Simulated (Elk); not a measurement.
# Does SrCoO3 carry moments in Elk?, part 2 of 2

Wanted: the moments of SrCoO3 and the energy gained by spin polarisation.

Elk 11.2.3 (patched build); PBE; all-electron APW+lo, Dirac cores, scalar-relativistic bands.

So far. Step 2 (Start 1: ferro +): After 23 cycles the largest moment stands at 1.76 μB.

**3. Order 2, typed as no spin polarisation**

This run holds no moments, which gives a state to set the others against.

The input, elk.in:

```
tasks
  0

xctype
  20

rgkmax
  7.0

nempty
  14

swidth
  0.005

epsengy
  1e-05

maxscl
  100

lmaxi
  3

sppath
  './'

avec
  7.23557235858 0.00000000000 0.00000000000
  0.00000000000 7.23557235858 0.00000000000
  0.00000000000 0.00000000000 7.23557235858

atoms
  3
  'Sr.in'
  1
  0.0000000000 0.0000000000 0.0000000000   0.000000 0.000000 0.000000
  'Co.in'
  1
  0.5000000000 0.5000000000 0.5000000000   0.000000 0.000000 0.000000
  'O.in'
  3
  0.5000000000 0.5000000000 0.0000000000   0.000000 0.000000 0.000000
  0.0000000000 0.5000000000 0.5000000000   0.000000 0.000000 0.000000
  0.5000000000 0.0000000000 0.5000000000   0.000000 0.000000 0.000000

ngridk
  6 6 6
```

Command:

```console
$ OMP_NUM_THREADS=2 elk
```

Numbers of over 12 decimals in the logs are rounded to 6 here.

Log:

```text
Warning(gndstate): core states of species 2 leak from the muffin-tin :   0.2838063381E-02

--- INFO.OUT ---
┌─────────────────────────┐
│ Elk code version 11.2.3 │
└─────────────────────────┘

All units are atomic (Hartree, Bohr, etc.)

┌─────────────────────────────────────────────────┐
│ Ground-state run starting from atomic densities │
└─────────────────────────────────────────────────┘

Lattice vectors :
   7.235572359       0.000000000       0.000000000
   0.000000000       7.235572359       0.000000000
   0.000000000       0.000000000       7.235572359

Species : 1 (Sr)
 parameters loaded from : Sr.in
 name : strontium
 nuclear charge    :   -38.00000000
 electronic charge :    38.00000000
 atomic mass :    159721.4892
 muffin-tin radius :    2.600000000
 number of radial points in muffin-tin :   1193
 inner part over the whole radius :   0.9909106339E-02
 number on inner part of muffin-tin    :    847
 approximate nuclear radius :   0.8067967193E-04
 number of mesh points to nuclear radius :    415
 atomic positions (lattice), magnetic fields (Cartesian) :
  1 :   0.00000000  0.00000000  0.00000000    0.00000000  0.00000000  0.00000000

Species : 2 (Co)
 parameters loaded from : Co.in
 name : cobalt
 nuclear charge    :   -27.00000000
 electronic charge :    27.00000000
 atomic mass :    107428.6517
 muffin-tin radius :    2.038734960
 number of radial points in muffin-tin :    993
 inner part over the whole radius :   0.9854652721E-02
 number on inner part of muffin-tin    :    697
 approximate nuclear radius :   0.7243775530E-04
 number of mesh points to nuclear radius :    337
 atomic positions (lattice), magnetic fields (Cartesian) :
  1 :   0.50000000  0.50000000  0.50000000    0.00000000  0.00000000  0.00000000

Species : 3 (O)
 parameters loaded from : O.in
 name : oxygen
 nuclear charge    :   -8.000000000
 electronic charge :    8.000000000
 atomic mass :    29165.12205
 muffin-tin radius :    1.529051220
 number of radial points in muffin-tin :    593
 inner part over the whole radius :   0.9975401988E-02
 number on inner part of muffin-tin    :    406
 approximate nuclear radius :   0.5115538663E-04
 number of mesh points to nuclear radius :    175
 atomic positions (lattice), magnetic fields (Cartesian) :
  1 :   0.50000000  0.50000000  0.00000000    0.00000000  0.00000000  0.00000000
  2 :   0.00000000  0.50000000  0.50000000    0.00000000  0.00000000  0.00000000
  3 :   0.50000000  0.00000000  0.50000000    0.00000000  0.00000000  0.00000000

Total number of atoms per unit cell :    5
Total muffin-tin volume :    154.0412284
 ratio of muffin-tin to unit cell volume :   0.4066476813

Spin treatment :
 spin-unpolarised

Number of Bravais lattice symmetries :   48
Number of crystal symmetries         :   48
Crystal has inversion symmetry
Real symmetric eigensolver will be used

k-point grid :      6     6     6
k-point offset :    0.000000000       0.000000000       0.000000000
k-point set is reduced with full crystal symmetry group
Total number of k-points :       20

Muffin-tin radius times maximum |G+k| :    7.000000000
 using average radius
Maximum |G+k| for APW functions       :    3.793672506
Maximum (1/2)|G+k|²                   :    7.195975543
Maximum |G| for potential and density :    12.00000000
Constant for pseudocharge density :    8
 order of it for each species :   15  15  15
 order of it for pair densities of each species (exact exchange by exxq0 0: 15) :   15  12   5
Radial integration step length :    1

G-vector grid sizes :     28    28    28
Number of G-vectors :    11067

Maximum angular momentum used for
 APW functions            :    8
 outer part of muffin-tin :    6
 inner part of muffin-tin :    3

Number of empty states         :     70
Total number of valence states :     92
Total number of core states    :     46

Third-order local-orbitals added for an l without core states : T
Total number of local-orbitals :     54

Exchange-correlation functional :     20     0     0
 Perdew-Burke-Ernzerhof, Phys. Rev. Lett. 77, 3865 (1996)
 gradient requirement :    1
 generalised gradient approximation (GGA)

Smearing type :    3
 Fermi-Dirac
Smearing width :   0.5000000000E-02
Effective electronic temperature (K) :    1578.875124

Mixing type :    3
 Broyden mixing, J. Phys. A: Math. Gen. 17, L317 (1984)

Kohn-Sham potential initialised from atomic data

┌──────────────────────────────┐
│ Self-consistent loop started │
└──────────────────────────────┘

┌─────────────────┐
│ Loop number : 1 │
└─────────────────┘

Energies :
 Fermi                       :     0.136786
 sum of occupied eigenvalues :     -2795.4042371008
 electron kinetic            :      4907.6731627242
 core electron kinetic       :      4683.0959845166
 Coulomb                     :     -9517.0469429402
 Coulomb potential           :     -7463.2885784339
 nuclear-nuclear             :     -674.88244630185
 electron-nuclear            :     -10237.133696532
 Hartree                     :      1394.9691998939
 Madelung                    :     -5785.4026537232
 xc potential                :     -239.78882139111
 exchange                    :     -186.24074525823
 correlation                 :     -3.977860
 electron entropic           :    -0.12417063048736E-01
 total energy                :     -4799.6048028386

Density of states at Fermi energy :    159.0137690
 (states/Hartree/unit cell)

Estimated indirect band gap :   0.1831424138E-02
 from k-point 18 to k-point 9
Estimated direct band gap   :   0.4118655430E-02
 at k-point 18

Charges :
 core                        :    46.00000000
 valence                     :    43.00000000
 interstitial                :    6.950549181
 muffin-tins (core leakage)
  species : 1 (Sr)
   atom 1                    :    35.93124198     (  0.2921525678E-04)
  species : 2 (Co)
   atom 1                    :    24.00745682     (  0.3047083883E-02)
  species : 3 (O)
   atom 1                    :    7.370250673     ( -0.9652392663E-08)
   atom 2                    :    7.370250673     ( -0.9652392663E-08)
   atom 3                    :    7.370250673     ( -0.9652392663E-08)
 total in muffin-tins        :    82.04945082
 total calculated charge     :    88.99646820
 total charge                :    89.00000000
 error                       :   0.3531801828E-02

[... earlier loops left out ...]

┌──────────────────┐
│ Loop number : 19 │
└──────────────────┘

Energies :
 Fermi                       :     0.237144
 sum of occupied eigenvalues :     -2784.6779474024
 electron kinetic            :      4914.6629847659
 core electron kinetic       :      4682.4740941160
 Coulomb                     :     -9523.2830241345
 Coulomb potential           :     -7451.7935487887
 nuclear-nuclear             :     -674.88244630185
 electron-nuclear            :     -10260.930861512
 Hartree                     :      1412.5302836792
 Madelung                    :     -5797.3862497401
 xc potential                :     -247.54738337964
 exchange                    :     -186.52151966301
 correlation                 :     -4.004586
 electron entropic           :    -0.15317471691537E-01
 total energy                :     -4799.1614629280

Density of states at Fermi energy :    200.9646294
 (states/Hartree/unit cell)

Estimated indirect band gap :   0.5179908950E-03
 from k-point 18 to k-point 16
Estimated direct band gap   :   0.2391959264E-02
 at k-point 16

Charges :
 core                        :    46.00000000
 valence                     :    43.00000000
 interstitial                :    7.069034038
 muffin-tins (core leakage)
  species : 1 (Sr)
   atom 1                    :    36.02385621     (  0.2836428832E-04)
  species : 2 (Co)
   atom 1                    :    25.24281921     (  0.2838063381E-02)
  species : 3 (O)
   atom 1                    :    6.888096846     ( -0.3957756345E-08)
   atom 2                    :    6.888096846     ( -0.3957756345E-08)
   atom 3                    :    6.888096846     ( -0.3957756345E-08)
 total in muffin-tins        :    81.93096596
 total calculated charge     :    88.99684213
 total charge                :    89.00000000
 error                       :   0.3157868444E-02

┌──────────────────────────────┐
│ Self-consistent loop stopped │
└──────────────────────────────┘

Warning : core states of species 2 leak from the muffin-tin :   0.2838063381E-02

Wrote STATE.OUT
```

The job ended after 26 s (2 threads of Arm Neoverse V2, shared host; peak memory 0.11 GiB).

Read from the output:

```yaml
density_of_states_at_the_fermi_level: 7.385 states/eV/cell
final_state: non-magnetic (no spin polarisation)
```

It lies 281 meV a seeded atom over the first start.

**4. Energies of the orders**

These are free energies at a smearing of 0.136 eV, so its entropy term is in the differences. They are divided by the number of seeded atoms, so that cells of unlike size compare.

Orders:

| start | final state | typed order kept | energy over the lowest (meV a seeded atom) | largest sphere moment (μB) | net moment (μB a primitive cell) | DOS at the Fermi level (states/eV a primitive cell) | mesh matched | CPU time (s) |
| --- | --- | --- | --- | --- | --- | --- | --- | --- |
| ferro + | ferromagnetic | yes | 0 | 1.762 | 2.355 | 3.882 | yes | 518.7 |
| no spin polarisation | non-magnetic | - | 280.6 | 0 | 0 | 7.385 | yes | 49.56 |

**5. Outcome**

```yaml
lower_run: with moments
largest_site_moment: 1.76 μB
energy_gained_by_spin_polarisation: 281 meV a seeded atom
```

**Reading.** The crystal holds moments, up to 1.76 μB, and gains 281 meV a seeded atom by them. No antiferromagnetic order was tried, so the session says nothing on how the moments order. With a GGA and lmaxo under 10 this build's totals carry angular errors that reach some ten meV an atom in oxides, so smaller differences are in doubt.

[Logs and program files are shortened in this print: banners, set-up blocks, solver, clock and traceback lines can be left out without a mark of their own.]

[Logs are printed without paths, hosts, clocks, repeated set-up lines and the standing remarks that a program may print on its own settings, such as how far it seeks lower states.]

[Hosts, paths, dates, database ids (printed as entryN), source tags and the programs' standing remarks are cut or masked in the printed files.]

[Where a cell is said to come from a database of computed structures, the database is the Materials Project.]
